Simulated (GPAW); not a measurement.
# KF (Carobbiite): changed settings of a GW run in GPAW, part 2 of 2

What do changed inputs do to GW on KF (Carobbiite)?

GPAW 26.7.0; PBE and many-body steps on it, plane waves. Known limits of the many-body steps: not at the basis limit.

So far. Step 4 (Treatment of q = 0): Against G0W0 in GPAW (6×6×6 mesh, 200 bands, screening to 175 eV, Godby-Needs plasmon pole), the gap moves by +0.209 eV. Step 6 (Fit frequency of the plasmon pole): Against G0W0 in GPAW (6×6×6 mesh, 200 bands, screening to 175 eV, Godby-Needs plasmon pole), the gap moves by −0.137 eV.

## Step 7: Point off the mesh

Level of this step: G0W0 on PBE, plane waves, PAW (GPAW).

Input file run.py:

```python
import json
import numpy as np
from gpaw.mpi import world
from gpaw.response.g0w0 import G0W0

gw = G0W0('full.gpw',
    filename='gw',
    kpts=[[0.137, 0.291, 0]],
    bands=(6, 10),
    ecut=175,
    nbands=200,
    integrate_gamma='WS',
    ppa=True)
gw.calculate()
res = {mode: {k: v for k, v in r.items() if k != 'sigma_eskwn'}
       for mode, r in gw.all_results.items()}

if world.rank == 0:
    with open('result.json', 'w') as f:
        json.dump(res, f, default=lambda x: x.tolist())
```

Started as:

```console
> mpirun -n 4 gpaw python run.py
```

Numbers of over 12 decimals in the logs are rounded to 6 here.

What it wrote:

```text

--- the script ended with ---
ValueError: Could not find k-point: [0.137, 0.291, 0]
```

Elapsed: 12 s, on 4 MPI ranks of Arm Neoverse V1, shared host; peak memory 0.55 GiB.

The run stopped with an error after 12 s.

The program's words: ValueError: Could not find k-point: [0.137, 0.291, 0]

The fault put into this input: point off the mesh.

## Step 8: Response cutoff of 2 eV

Edit run.py of step 7 so:

```diff
@@ -7,6 +7,6 @@
     filename='gw',
-    kpts=[[0.137, 0.291, 0]],
+    kpts=[0],
     bands=(6, 10),
-    ecut=175,
-    nbands=200,
+    ecut=2,
+    nbands=28,
     integrate_gamma='WS',
```

Started as:

```console
> mpirun -n 4 gpaw python run.py
```

What it wrote:

```text
Using integrator: PointIntegrator
FrequencyGridDescriptor(from 0.000+0.000j to 0.000+27.211j eV, 2 points)
Nonperiodic BCs:  [False False False]
Using integrator: PointIntegrator
FrequencyGridDescriptor(from 0.000+0.000j to 0.000+27.211j eV, 2 points)
Nonperiodic BCs:  [False False False]
  ___  _ _ _
 |   || | | |
 | | || | | |
 |__ ||_____|
 |___|

BZ k-points: Symmetries present (total): 48

  [... matrices ...]
216 k-points: 6 x 6 x 6 Monkhorst-Pack grid + [1/12,1/12,1/12]
16 k-points in the irreducible part of the Brillouin zone
       k-points in crystal coordinates                weights
   0:     0.00000000    0.00000000    0.00000000          1/216
   1:     0.16666667    0.16666667    0.00000000          6/216
   2:     0.16666667    0.16666667    0.16666667          8/216
[...]
9:     0.50000000    0.33333333   -0.16666667         12/216
          ...
  15:     0.50000000    0.50000000    0.50000000          4/216

Distributing spins, k-points and bands (1 x 1 x 4) over 4 processes
Number of blocks: 1

Quasi particle states:
k-points (IBZ indices): [0]
Band range: (6, 10)
  [... matrices ...]
Computational parameters:
Plane wave cut-off: 2 eV
Number of bands: 28
Coulomb cutoff: None
Broadening: 0.1 eV

fxc modes: GW
Kernel: RPA
Using Godby-Needs plasmon-pole approximation:
  Fitting energy: i*E0, E0 = 1.000 Hartree
Summing all q:

Calculating screened Coulomb potential
No Coulomb truncation
FrequencyGridDescriptor(from 0.000+0.000j to 0.000+27.211j eV, 2 points)
Removing empty qpoint cache files...

Calculating chi0 body with:
    Ground state adapter containing:
    Number of spins: 1
    Number of kpoints: 216
    Number of irreducible kpoints: 16
    Number of completely occupied states: 8
    Number of partially occupied states: 8
    Occupied states memory: 1.6875 M / cpu

    Linear response parametrization:
    q_c: [1.3877787807814457e-17, 1.3877787807814457e-17, 1.3877787807814457e-17]
    Number of frequency points: 2
    Planewave cutoff: 2.0
    Number of bands: 28
    Number of planewaves: 1
    Broadening (eta): 1e-06
    comm.size: 4
    kncomm.size: 4
    blockcomm.size: 1

    Memory estimate of potentially large arrays:
        chi0_wGG: 3.0517578125e-05 M / cpu
Integrating chi0 body.

Symmetries of q_c:
    Direct symmetries (Uq -> q): 48
    Indirect symmetries (TUq -> q): 0
In total 48 allowed symmetries.

  [... matrices ...]
16 groups of equivalent kpoints. 92.592593% reduction.

Integral kind: response function
Integrating chi0 head and wings.

Symmetries of q_c:
    Direct symmetries (Uq -> q): 48
    Indirect symmetries (TUq -> q): 0
In total 48 allowed symmetries.

  [... matrices ...]
16 groups of equivalent kpoints. 92.592593% reduction.

Integral kind: response function wings

Calculating chi0 body with:
    Ground state adapter containing:
    Number of spins: 1
    Number of kpoints: 216
    Number of irreducible kpoints: 16
    Number of completely occupied states: 8
    Number of partially occupied states: 8
    Occupied states memory: 1.6875 M / cpu

    Linear response parametrization:
    q_c: [0.166667, 0.166667, 1.3877787807814457e-17]
    Number of frequency points: 2
    Planewave cutoff: 2.0
    Number of bands: 28
    Number of planewaves: 1
    Broadening (eta): 1e-06
    comm.size: 4
    kncomm.size: 4
    blockcomm.size: 1

    Memory estimate of potentially large arrays:
        chi0_wGG: 3.0517578125e-05 M / cpu
Integrating chi0 body.

Symmetries of q_c:
    Direct symmetries (Uq -> q): 8
    Indirect symmetries (TUq -> q): 0
In total 8 allowed symmetries.

  [... matrices ...]
48 groups of equivalent kpoints. 77.777778% reduction.

Integral kind: response function

[... 3 further calls ...]

--- the script ended with ---
ValueError: zero-size array to reduction operation maximum which has no identity
```

Run time: 17 s. Hardware: 4 MPI ranks; peak memory 0.92 GiB.

The run stopped with an error after 17 s.

The program's words: ValueError: zero-size array to reduction operation maximum which has no identity

The fault put into this input: response cutoff of 2 eV.

## Step 9: The runs together

Times are wall times on 4 MPI ranks of Arm Neoverse V1, shared host, good to a factor of about two.

```csv
run,mesh,bands,screening cutoff (eV),DFT gap (eV),gap on the mesh (eV),direct (eV),time
base,6×6×6,200,175,6.182,9.614,9.614,3.9 min
wider window of levels,6×6×6,200,175,6.182,9.614,9.614,5.3 min
treatment of q = 0,6×6×6,200,175,6.182,9.824,9.824,3.8 min
fewer bands,6×6×6,12,175,6.182,11.011,11.011,19 s
fit frequency of the plasmon pole,6×6×6,200,175,6.182,9.477,9.477,3.7 min
```

## Step 10: Results

```json
{
  "base": "9.614 eV",
  "wider window of levels": "9.614 eV",
  "treatment of q = 0": "9.824 eV",
  "fewer bands": "11.011 eV",
  "fit frequency of the plasmon pole": "9.477 eV",
  "known limits": "not at the basis limit"
}
```

Wider window of levels: no change against base (keys changed: bands). Treatment of q = 0: +0.209 eV against base (keys changed: integrate_gamma). Fewer bands: +1.397 eV against base (keys changed: nbands). Fit frequency of the plasmon pole: −0.137 eV against base (keys changed: E0). Bands and cutoff are finite, so the gap is not at the basis limit. The miss can reach some tenths of an eV and take either sign; the mesh is an error of its own. These stock PAW sets were not made for GW. In the G0W0 runs levels were corrected at 1 k point alone, so a gap called «on the mesh» is the least over those, and an edge elsewhere would be missed.

[Paths, hosts, dates, memory and timing lines, banners, echoed tables and standing remarks are left out of the program output.]

[Logs are printed without paths, hosts, clocks, repeated set-up lines and the standing remarks that a program may print on its own settings, such as how far it seeks lower states.]

[Runs of the session that timed out or met a known fault of the program may be left out.]

[Hosts, paths, dates, database ids (printed as entryN), source tags and the programs' standing remarks are cut or masked in the printed files.]
